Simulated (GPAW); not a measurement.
**Near-edge structure at the S K edge of CSO (R3m)**

Aim: the dependence of the S K near-edge features of CSO (R3m) on volume.

Program: GPAW 26.7.0. Level of theory: X-ray absorption from dipole matrix elements to empty bands, plane-wave PAW LDA. Results are calculated unless marked as measured.

Report form: the programs' logs are mostly left out.

### Step 1. The starting structure

It takes space group R3m (No. 160, trigonal). Conventional cell: a = 6.588 Å, b = 6.588 Å, c = 6.071 Å, α = 90.00°, β = 90.00°, γ = 120.00°. Nearest to S lie 1 C at 1.56 Å. Nearest to O lie 1 C at 1.18 Å. Nearest to C lie 1 O at 1.18 Å and 1 S at 1.56 Å. Farther neighbours and most contacts between anions are not listed.

### Step 2. The field without a hole

A plain self-consistent run shows whether there is a gap, which decides the set-up of the core-hole run.

File scf.py:

```python
import numpy as np
from ase import Atoms
from ase.parallel import parprint, paropen
from gpaw import GPAW, PW, FermiDirac, Mixer, MixerDif, setup_paths
from gpaw.test import gen
setup_paths.insert(0, '.')
gen('S', name='nch1s', xcname='LDA', corehole=(1, 0, 0), write_xml=True)
from gpaw.mpi import world
world.barrier()

atoms = Atoms('SOC',
    cell=[[3.29398903, 1.90178545, 2.02351958],
     [-3.29398903, 1.90178545, 2.02351958],
     [0, -3.8035709, 2.02351958]],
    scaled_positions=[[0.541004, 0.541004, 0.541004],
     [0.991493, 0.991493, 0.991493],
     [0.797703, 0.797703, 0.797703]],
    pbc=True)
atoms.calc = calc = GPAW(legacy_gpaw=True, mode=PW(500, force_complex_dtype=True), xc='LDA', setups={0: 'nch1s'},
    kpts={'size': (6, 6, 6), 'gamma': True}, occupations=FermiDirac(0.05),
    charge=0, mixer=Mixer(0.1, 5, 50), maxiter=150,
    convergence={'density': 0.0001, 'eigenstates': 1e-6}, txt='scf.txt')
energy = atoms.get_potential_energy() + calc.get_reference_energy()
ef = calc.get_fermi_level()
out = dict(energy=energy, fermi=ef, forces=atoms.get_forces().tolist())
parprint(f'all-electron energy {energy:.4f} eV, Fermi level {ef:.4f} eV')
ev = np.array([[calc.get_eigenvalues(k, s) for k in range(len(calc.get_ibz_k_points()))] for s in range(calc.get_number_of_spins())])
out['homo'], out['lumo'], out['counts'] = ev[ev < ef].max(), ev[ev > ef].min(), sorted(set((ev < ef).sum((0, 2)).tolist()))
out['filled'] = (ev[:, 0] < ef).sum(1).tolist()
import json
with paropen('out.json', 'w') as f:
    json.dump(out, f)
```

On the command line:

```
OMP_NUM_THREADS=1 mpirun -n 4 gpaw python scf.py
```

Elapsed: 8.3 s, on 4 MPI ranks of Arm Neoverse V2, shared host; peak memory 0.18 GiB.

The mesh shows a gap of 4.79 eV, so the hole is first treated in a charged cell, without the excited electron.

### Step 3. Reference energy of the supercell

The photon energy needs a difference of total energies, so the cell and mesh of the coming hole run are first run without a hole.

scf.py: that of step 2 with these lines changed.

```diff
@@ -10,12 +10,15 @@
 
-atoms = Atoms('SOC',
-    cell=[[3.29398903, 1.90178545, 2.02351958],
-     [-3.29398903, 1.90178545, 2.02351958],
-     [0, -3.8035709, 2.02351958]],
-    scaled_positions=[[0.541004, 0.541004, 0.541004],
-     [0.991493, 0.991493, 0.991493],
-     [0.797703, 0.797703, 0.797703]],
+atoms = Atoms('S2O2C2',
+    cell=[[0, -3.8035709, -4.04703916],
+     [3.29398903, -1.90178545, 4.04703916],
+     [-3.29398903, -1.90178545, 4.04703916]],
+    scaled_positions=[[0.729498, 0.270502, 0.270502],
+     [0.229498, 0.770502, 0.770502],
+     [0.5042535, 0.4957465, 0.4957465],
+     [0.0042535, 0.9957465, 0.9957465],
+     [0.6011485, 0.3988515, 0.3988515],
+     [0.1011485, 0.8988515, 0.8988515]],
     pbc=True)
 atoms.calc = calc = GPAW(legacy_gpaw=True, mode=PW(500, force_complex_dtype=True), xc='LDA', setups={0: 'nch1s'},
-    kpts={'size': (6, 6, 6), 'gamma': True}, occupations=FermiDirac(0.05),
+    kpts={'size': (4, 4, 4), 'gamma': True}, occupations=FermiDirac(0.02),
     charge=0, mixer=Mixer(0.1, 5, 50), maxiter=150,
```

The job ended after 13 s (4 MPI ranks; peak memory 0.21 GiB; 50 s of CPU time).

Reference energy: -27785.046 eV with the cores included.

### Step 4. Spectrum with FCH, S atom 1

The holes are 5.6 Å apart. In GPAW the data set carries the hole's charge, so charge=0 means a charged cell and charge=-1 a neutral one. The excited electron is left out and a uniform background balances the charge. After the field has converged, empty bands are computed with the density fixed and the dipole matrix elements are summed.

The absorber has 1 C at 1.56 Å (terminal, site symmetry 3m).

File xas.py:

```python
import numpy as np
from ase import Atoms
from ase.parallel import parprint, paropen
from gpaw import GPAW, PW, FermiDirac, Mixer, MixerDif, setup_paths
from gpaw.test import gen
setup_paths.insert(0, '.')
gen('S', name='fch1s', xcname='LDA', corehole=(1, 0, 1), write_xml=True)
from gpaw.mpi import world
world.barrier()

atoms = Atoms('S2O2C2',
    cell=[[0, -3.8035709, -4.04703916],
     [3.29398903, -1.90178545, 4.04703916],
     [-3.29398903, -1.90178545, 4.04703916]],
    scaled_positions=[[0.729498, 0.270502, 0.270502],
     [0.229498, 0.770502, 0.770502],
     [0.5042535, 0.4957465, 0.4957465],
     [0.0042535, 0.9957465, 0.9957465],
     [0.6011485, 0.3988515, 0.3988515],
     [0.1011485, 0.8988515, 0.8988515]],
    pbc=True)
atoms.calc = calc = GPAW(legacy_gpaw=True, mode=PW(500, force_complex_dtype=True), xc='LDA', setups={0: 'fch1s'},
    kpts={'size': (4, 4, 4), 'gamma': True}, occupations=FermiDirac(0.02),
    charge=0, mixer=Mixer(0.1, 5, 50), maxiter=150,
    convergence={'density': 0.0001, 'eigenstates': 1e-6}, txt='scf.txt')
energy = atoms.get_potential_energy() + calc.get_reference_energy()
ef = calc.get_fermi_level()
out = dict(energy=energy, fermi=ef, forces=atoms.get_forces().tolist())
parprint(f'all-electron energy {energy:.4f} eV, Fermi level {ef:.4f} eV')
ev = np.array([[calc.get_eigenvalues(k, s) for k in range(len(calc.get_ibz_k_points()))] for s in range(calc.get_number_of_spins())])
out['homo'], out['lumo'], out['counts'] = ev[ev < ef].max(), ev[ev > ef].min(), sorted(set((ev < ef).sum((0, 2)).tolist()))
out['filled'] = (ev[:, 0] < ef).sum(1).tolist()

from ase.units import Ha
from gpaw.xas import dipole_matrix_elements
nb = int(calc.get_number_of_electrons() / 2) + 93
top, nb = nb, nb + 8 + nb // 12
nscf = calc.fixed_density(kpts={'size': (5, 5, 5), 'gamma': True}, nbands=nb,
    convergence={'bands': top, 'eigenstates': 1e-5}, maxiter=60, txt='nscf.txt')
cell = atoms.cell.array
ops = [cell.T @ U.T @ np.linalg.inv(cell.T) for U in nscf.wfs.kd.symmetry.op_scc]
filled = [16]  # bands filled in the ground state, by spin
E = np.arange(-6, 34, 0.1)
fwhm = np.interp(E, [4, 25], [0.9, 3.5])
Y, X, zero, highest = 0, 0, 1e9, 1e9
for spin in range(nscf.get_number_of_spins()):
    wfs = nscf.wfs
    A = dipole_matrix_elements(wfs.setups[0])
    eps = np.zeros((wfs.kd.nibzkpts, nb))
    d = np.zeros((3, A.shape[1], wfs.kd.nibzkpts, nb), complex)
    for kpt in wfs.kpt_u:
        if kpt.s == spin and 0 in kpt.P_ani:
            eps[kpt.k] = kpt.eps_n * Ha
            d[:, :, kpt.k] = (kpt.weight * wfs.nspins / 2) ** 0.5 * np.inner(A, kpt.P_ani[0])
    world.sum(eps)
    world.sum(d)
    T = np.einsum('amkn,bmkn->abkn', d, d.conj()).real
    T = sum(np.einsum('ai,ijkn,bj->abkn', R, T, R) for R in ops) / len(ops)
    empty = np.ones_like(eps, bool) & (np.arange(nb) >= filled[spin])
    zero, highest = min(zero, eps[empty].min()), min(highest, eps[:, top - 1].min())
    lines = [(eps, T, empty)] if spin == 0 else lines + [(eps, T, empty)]
for eps, T, empty in lines:
    f = np.einsum('aakn->akn', T).reshape(3, -1)
    x = eps.ravel() - zero
    w = np.interp(x, E, fwhm) / 2.35482
    g = np.exp(-0.5 * ((E[:, None] - x) / w) ** 2) / (w * (2 * np.pi) ** 0.5)
    Y = Y + (f * empty.ravel()) @ g.T
    X = X + (f * ~empty.ravel()) @ g.T
out.update(E=E.round(2).tolist(), xas=Y.tolist(), xes=X.tolist(), zero=zero, valid=highest - zero, nk=len(eps), nb=nb)
for i in range(0, len(E), 10):
    parprint(f'{E[i]:7.2f}', *(f'{v:10.3e}' for v in Y[:, i]))
import json
with paropen('out.json', 'w') as f:
    json.dump(out, f)
```

On the command line:

```
OMP_NUM_THREADS=1 mpirun -n 4 gpaw python xas.py
```

Run time: 82 s. Hardware: 4 MPI ranks; peak memory 0.37 GiB.

The S K spectrum, S atom 1, full core hole (charged cell) (energy from the lowest empty level; intensity scaled to a mean of 1 over the first 20 eV; polarised curves are means over the symmetry-equivalent atoms):

```tsv
E (eV)	isotropic	ε ⊥ c	ε ∥ c
-2.00	0.00	0.00	0.00
-1.25	0.02	0.02	0.00
-0.50	1.53	2.30	0.01
0.25	3.56	5.31	0.06
1.00	1.74	0.29	4.65
1.75	4.98	0.04	14.84
2.50	0.54	0.04	1.55
3.25	0.31	0.11	0.70
4.00	0.33	0.25	0.47
4.75	0.41	0.37	0.50
5.50	0.52	0.47	0.61
6.25	0.92	1.04	0.69
7.00	1.21	1.37	0.88
7.75	1.11	1.11	1.12
8.50	0.82	0.78	0.91
9.25	0.72	0.59	0.98
10.00	0.63	0.49	0.92
10.75	0.59	0.50	0.76
11.50	0.59	0.51	0.73
12.25	0.63	0.54	0.79
13.00	0.73	0.66	0.87
13.75	0.81	0.77	0.89
14.50	0.81	0.79	0.85
15.25	0.78	0.79	0.77
16.00	0.79	0.84	0.68
16.75	0.82	0.93	0.61
17.50	0.85	0.98	0.59
18.25	0.86	0.96	0.65
19.00	0.88	0.92	0.80
19.75	0.95	0.92	1.00
20.50	1.05	0.97	1.21
21.25	1.17	1.04	1.43
22.00	1.29	1.12	1.63
22.75	1.40	1.20	1.80
23.50	1.47	1.25	1.92
24.25	1.48	1.24	1.95
25.00	1.41	1.18	1.88
25.75	1.28	1.06	1.73
26.50	1.12	0.93	1.51
27.25	0.96	0.80	1.28
28.00	0.82	0.71	1.06
28.75	0.72	0.64	0.87
29.50	0.65	0.60	0.73
30.25	0.61	0.60	0.62
31.00	0.60	0.62	0.55
31.75	0.62	0.68	0.52
```

Main maxima below 24 eV (height): 0.0 eV (4.12), 1.6 eV (5.30), 7.1 eV (1.21) and 23.9 eV (1.48). A K edge sees empty p states on the absorber.

The hole costs E(hole) − E(ground) = 2474.91 eV, and the lowest empty level of the hole cell on the spectrum's mesh lies at 0.60 eV, which puts the zero at 2475.52 eV. One term is added: -16.82 eV, since the hole is spin-paired here and a spin-polarised one costs that much less in the free atom (computed apart). The photon energy is then 2458.70 eV. The functional and the charged cell's background leave an error in such absolute values: in the free atom LDA prices this hole 9.1 eV below PBE (computed apart), and PBE is itself good to a few eV.

### Step 5. Reference energy of the supercell

The cell changes for the next run, so it gets a reference energy of its own.

The cell differs from the one that the last finished run ended in (a 5.554 → 5.382 Å, b 5.554 → 5.382 Å, c 5.554 → 5.382 Å).

scf.py: that of step 3 with these lines changed.

```diff
@@ -11,5 +11,5 @@
 atoms = Atoms('S2O2C2',
-    cell=[[0, -3.8035709, -4.04703916],
-     [3.29398903, -1.90178545, 4.04703916],
-     [-3.29398903, -1.90178545, 4.04703916]],
+    cell=[[0, -3.6858584, -3.92179183],
+     [3.19204701, -1.8429292, 3.92179183],
+     [-3.19204701, -1.8429292, 3.92179183]],
     scaled_positions=[[0.729498, 0.270502, 0.270502],
```

On the command line:

```
OMP_NUM_THREADS=1 mpirun -n 4 gpaw python scf.py
```

The job ended after 12 s (4 MPI ranks; peak memory 0.21 GiB; 46 s of CPU time).

Reference energy: -27784.948 eV with the cores included.

### Step 6. Spectrum with FCH, S atom 1

Shorter bonds are expected to push antibonding states and scattering resonances up, and longer ones down; the cell is scaled to test that.

Changed against the first core-hole run: volume scale from 1 to 0.91.

xas.py: that of step 4 with these lines changed.

```diff
@@ -11,5 +11,5 @@
 atoms = Atoms('S2O2C2',
-    cell=[[0, -3.8035709, -4.04703916],
-     [3.29398903, -1.90178545, 4.04703916],
-     [-3.29398903, -1.90178545, 4.04703916]],
+    cell=[[0, -3.6858584, -3.92179183],
+     [3.19204701, -1.8429292, 3.92179183],
+     [-3.19204701, -1.8429292, 3.92179183]],
     scaled_positions=[[0.729498, 0.270502, 0.270502],
@@ -35,3 +35,3 @@
 from gpaw.xas import dipole_matrix_elements
-nb = int(calc.get_number_of_electrons() / 2) + 93
+nb = int(calc.get_number_of_electrons() / 2) + 85
 top, nb = nb, nb + 8 + nb // 12
```

On the command line:

```
OMP_NUM_THREADS=1 mpirun -n 4 gpaw python xas.py
```

Wall time 65 s (4 MPI ranks); peak memory 0.34 GiB.

```tsv
E (eV)	first run	this run
-2.0	0.00	0.00
-1.0	0.10	0.10
0.0	4.12	4.12
1.0	1.74	0.45
2.0	3.30	4.33
3.0	0.31	0.77
4.0	0.33	0.40
5.0	0.44	0.53
6.0	0.76	0.99
7.0	1.21	1.28
8.0	1.02	1.08
9.0	0.74	0.80
10.0	0.63	0.73
11.0	0.59	0.62
12.0	0.60	0.63
13.0	0.73	0.74
14.0	0.82	0.83
15.0	0.79	0.79
16.0	0.79	0.74
17.0	0.83	0.77
18.0	0.86	0.80
19.0	0.88	0.80
20.0	0.98	0.81
21.0	1.13	0.90
22.0	1.29	1.02
23.0	1.43	1.18
24.0	1.48	1.35
25.0	1.41	1.47
26.0	1.23	1.50
27.0	1.01	1.41
28.0	0.82	1.22
29.0	0.69	1.00
30.0	0.62	0.83
31.0	0.60	0.71
32.0	0.64	0.65
```

Against the first run the r.m.s. difference is 39 %. The highest intensity below 16 eV goes from 1.6 eV (5.30) to 2.0 eV (4.33).

The photon energy of the zero moves by +0.23 eV.

### Step 7. Supercell without a hole, the energy reference

The cell differs from the one that the last finished run ended in (a 5.382 → 5.441 Å, b 5.382 → 5.441 Å, c 5.382 → 5.441 Å).

scf.py: that of step 5 with these lines changed.

```diff
@@ -11,5 +11,5 @@
 atoms = Atoms('S2O2C2',
-    cell=[[0, -3.6858584, -3.92179183],
-     [3.19204701, -1.8429292, 3.92179183],
-     [-3.19204701, -1.8429292, 3.92179183]],
+    cell=[[0, -3.72592522, -3.96442334],
+     [3.22674589, -1.86296261, 3.96442334],
+     [-3.22674589, -1.86296261, 3.96442334]],
     scaled_positions=[[0.729498, 0.270502, 0.270502],
```

On the command line:

```
OMP_NUM_THREADS=1 mpirun -n 4 gpaw python scf.py
```

The job ended after 12 s (4 MPI ranks; peak memory 0.21 GiB; 49 s of CPU time).

Reference energy: -27785.049 eV with the cores included.

### Step 8. Spectrum with FCH, S atom 1

Changed against the first core-hole run: volume scale from 1 to 0.94.

xas.py: that of step 6 with these lines changed.

```diff
@@ -11,5 +11,5 @@
 atoms = Atoms('S2O2C2',
-    cell=[[0, -3.6858584, -3.92179183],
-     [3.19204701, -1.8429292, 3.92179183],
-     [-3.19204701, -1.8429292, 3.92179183]],
+    cell=[[0, -3.72592522, -3.96442334],
+     [3.22674589, -1.86296261, 3.96442334],
+     [-3.22674589, -1.86296261, 3.96442334]],
     scaled_positions=[[0.729498, 0.270502, 0.270502],
@@ -35,3 +35,3 @@
 from gpaw.xas import dipole_matrix_elements
-nb = int(calc.get_number_of_electrons() / 2) + 85
+nb = int(calc.get_number_of_electrons() / 2) + 88
 top, nb = nb, nb + 8 + nb // 12
```

On the command line:

```
OMP_NUM_THREADS=1 mpirun -n 4 gpaw python xas.py
```

Wall time 74 s (4 MPI ranks); peak memory 0.35 GiB; 5 min of CPU time.

```tsv
E (eV)	first run	this run
-2.0	0.00	0.00
-1.0	0.10	0.10
0.0	4.12	4.13
1.0	1.74	0.68
2.0	3.30	4.44
3.0	0.31	0.55
4.0	0.33	0.37
5.0	0.44	0.50
6.0	0.76	0.90
7.0	1.21	1.26
8.0	1.02	1.06
9.0	0.74	0.78
10.0	0.63	0.70
11.0	0.59	0.61
12.0	0.60	0.62
13.0	0.73	0.73
14.0	0.82	0.82
15.0	0.79	0.79
16.0	0.79	0.76
17.0	0.83	0.79
18.0	0.86	0.82
19.0	0.88	0.82
20.0	0.98	0.86
21.0	1.13	0.97
22.0	1.29	1.12
23.0	1.43	1.28
24.0	1.48	1.43
25.0	1.41	1.50
26.0	1.23	1.45
27.0	1.01	1.29
28.0	0.82	1.07
29.0	0.69	0.87
30.0	0.62	0.73
31.0	0.60	0.65
32.0	0.64	0.62
```

Against the first run the r.m.s. difference is 27 %. The highest intensity below 16 eV goes from 1.6 eV (5.30) to 1.9 eV (4.68).

The photon energy of the zero moves by +0.15 eV.

### Step 9. Reference energy of the supercell

The cell differs from the one that the last finished run ended in (a 5.441 → 5.716 Å, b 5.441 → 5.716 Å, c 5.441 → 5.716 Å).

scf.py: that of step 7 with these lines changed.

```diff
@@ -11,5 +11,5 @@
 atoms = Atoms('S2O2C2',
-    cell=[[0, -3.72592522, -3.96442334],
-     [3.22674589, -1.86296261, 3.96442334],
-     [-3.22674589, -1.86296261, 3.96442334]],
+    cell=[[0, -3.91441634, -4.16497986],
+     [3.38998399, -1.95720817, 4.16497986],
+     [-3.38998399, -1.95720817, 4.16497986]],
     scaled_positions=[[0.729498, 0.270502, 0.270502],
```

On the command line:

```
OMP_NUM_THREADS=1 mpirun -n 4 gpaw python scf.py
```

Run time: 12 s. Hardware: 4 MPI ranks; peak memory 0.22 GiB; 46 s of CPU time.

Reference energy: -27784.673 eV with the cores included.

### Step 10. Spectrum with FCH, S atom 1

Changed against the first core-hole run: volume scale from 1 to 1.09.

xas.py: that of step 8 with these lines changed.

```diff
@@ -11,5 +11,5 @@
 atoms = Atoms('S2O2C2',
-    cell=[[0, -3.72592522, -3.96442334],
-     [3.22674589, -1.86296261, 3.96442334],
-     [-3.22674589, -1.86296261, 3.96442334]],
+    cell=[[0, -3.91441634, -4.16497986],
+     [3.38998399, -1.95720817, 4.16497986],
+     [-3.38998399, -1.95720817, 4.16497986]],
     scaled_positions=[[0.729498, 0.270502, 0.270502],
@@ -35,5 +35,5 @@
 from gpaw.xas import dipole_matrix_elements
-nb = int(calc.get_number_of_electrons() / 2) + 88
+nb = int(calc.get_number_of_electrons() / 2) + 102
 top, nb = nb, nb + 8 + nb // 12
-nscf = calc.fixed_density(kpts={'size': (5, 5, 5), 'gamma': True}, nbands=nb,
+nscf = calc.fixed_density(kpts={'size': (4, 4, 4), 'gamma': True}, nbands=nb,
     convergence={'bands': top, 'eigenstates': 1e-5}, maxiter=60, txt='nscf.txt')
```

On the command line:

```
OMP_NUM_THREADS=1 mpirun -n 4 gpaw python xas.py
```

Run time: 65 s. Hardware: 4 MPI ranks; peak memory 0.34 GiB.

```tsv
E (eV)	first run	this run
-2.0	0.00	0.00
-1.0	0.10	0.10
0.0	4.12	4.01
1.0	1.74	4.83
2.0	3.30	0.97
3.0	0.31	0.14
4.0	0.33	0.25
5.0	0.44	0.33
6.0	0.76	0.59
7.0	1.21	1.08
8.0	1.02	0.95
9.0	0.74	0.67
10.0	0.63	0.56
11.0	0.59	0.55
12.0	0.60	0.58
13.0	0.73	0.73
14.0	0.82	0.83
15.0	0.79	0.82
16.0	0.79	0.86
17.0	0.83	0.91
18.0	0.86	0.94
19.0	0.88	1.02
20.0	0.98	1.15
21.0	1.13	1.29
22.0	1.29	1.39
23.0	1.43	1.39
24.0	1.48	1.27
25.0	1.41	1.08
26.0	1.23	0.88
27.0	1.01	0.72
28.0	0.82	0.62
29.0	0.69	0.57
30.0	0.62	0.58
31.0	0.60	0.65
32.0	0.64	0.71
```

This run also has another mesh (4×4×4 against 5×5×5), so part of the 41 % r.m.s. difference comes from the mesh. The highest intensity below 16 eV goes from 1.6 eV (5.30) to 1.3 eV (5.88).

The photon energy of the zero moves by -0.23 eV.

### Step 11. The volumes side by side

```tsv
volume	nearest distance (Å)	shift of the zero (eV)	maximum 1 (eV above own zero)	maximum 2 (eV above own zero)	maximum 3 (eV above own zero)
0.91	1.510	+0.23	0.1	2.0	7.0
0.94	1.526	+0.15	0.0	1.9	7.0
1	1.558	+0.00	0.0	1.6	7.1
1.09	1.604	-0.23	0.0	1.3	7.3
```

The curves, each shifted by its zero's change so that they share one photon-energy axis, counted from the zero at V × 1:

```tsv
E (eV)	V × 0.91	V × 0.94	V × 1	V × 1.09
-2.0	0.00	0.00	0.00	0.00
-1.0	0.02	0.03	0.10	0.45
0.0	3.14	3.60	4.12	3.67
1.0	0.81	0.71	1.74	5.85
2.0	3.72	4.66	3.30	0.28
3.0	1.23	0.68	0.31	0.18
4.0	0.38	0.36	0.33	0.28
5.0	0.51	0.49	0.44	0.35
6.0	0.82	0.80	0.76	0.71
7.0	1.27	1.25	1.21	1.11
8.0	1.18	1.13	1.02	0.86
9.0	0.81	0.79	0.74	0.65
10.0	0.77	0.72	0.63	0.55
11.0	0.63	0.62	0.59	0.55
12.0	0.62	0.61	0.60	0.61
13.0	0.70	0.71	0.73	0.76
14.0	0.82	0.82	0.82	0.83
15.0	0.81	0.80	0.79	0.83
16.0	0.75	0.75	0.79	0.88
17.0	0.76	0.78	0.83	0.91
18.0	0.80	0.82	0.86	0.96
19.0	0.80	0.81	0.88	1.04
20.0	0.80	0.85	0.98	1.18
21.0	0.87	0.95	1.13	1.32
22.0	0.99	1.09	1.29	1.40
23.0	1.14	1.26	1.43	1.37
24.0	1.31	1.41	1.48	1.23
25.0	1.45	1.50	1.41	1.03
26.0	1.51	1.47	1.23	0.84
27.0	1.44	1.32	1.01	0.69
28.0	1.27	1.11	0.82	0.60
29.0	1.05	0.90	0.69	0.57
30.0	0.87	0.75	0.62	0.60
31.0	0.74	0.66	0.60	0.66
32.0	0.66	0.62	0.64	0.71
```

### Step 12. Summary of results

```
absorber and edge                               : S K, atom 1 of the ground-state input (counted from 1)
surroundings                                    : 1 C at 1.56 Å (terminal, site symmetry 3m)
highest intensity below 16 eV                   : 1.6 eV above the zero, height 5.30
photon energy of the zero, with the added terms : 2458.7 eV (raw 2475.5 eV; LDA puts this hole about 9 eV below PBE, itself good to a few eV)
```

**Reading.** From V × 0.91 to V × 1.09 the nearest distance grows by 0.094 Å and the zero moves by -0.47 eV. Above their own zero, the maxima move from 0.1 to 0.0 eV, from 2.0 to 1.3 eV and from 7.0 to 7.3 eV. The meshes differ between volumes, which adds to the changes. The S K edge of atom 1, with 1 C at 1.56 Å (terminal, site symmetry 3m), has its highest intensity of the first 16 eV at 1.6 eV above the zero, near 2460 eV in photon energy (LDA puts this hole about 9 eV below PBE, itself good to a few eV), 5.3 times the mean level of the first 20 eV (Gaussian full width 0.9 eV up to 4 eV, rising linearly to 3.5 eV at 25 eV). At the S K edge of atom 1 polarisation matters most near 1.6 eV, where the curves differ by 15.8 on this scale. The holes are only 5.6 Å apart, so the shape is probably not converged with cell size; no larger cell was run here. The mesh is coarse (0.24 Å⁻¹ between points), so small maxima may be mesh ripples. Lifetime broadening is put in by hand, and intensities beyond about 20 eV depend on it and on the partial waves. The structure is a computed Materials Project entry and may be a hypothetical form.

[Logs are printed without paths, hosts, clocks, repeated set-up lines and the standing remarks that a program may print on its own settings, such as how far it seeks lower states.]

[Hosts, paths, dates, database ids (printed as entryN), source tags and the programs' standing remarks are cut or masked in the printed files.]

[Lists of maxima count a maximum above −3 eV only where it reaches 4 % of the highest in the window and stands out from its surroundings by 2 % of it (1.5 % where it reaches 55 %); shoulders and weaker maxima are passed over, and of the rest the first, up to two pre-edge ones and the few strongest are named.]
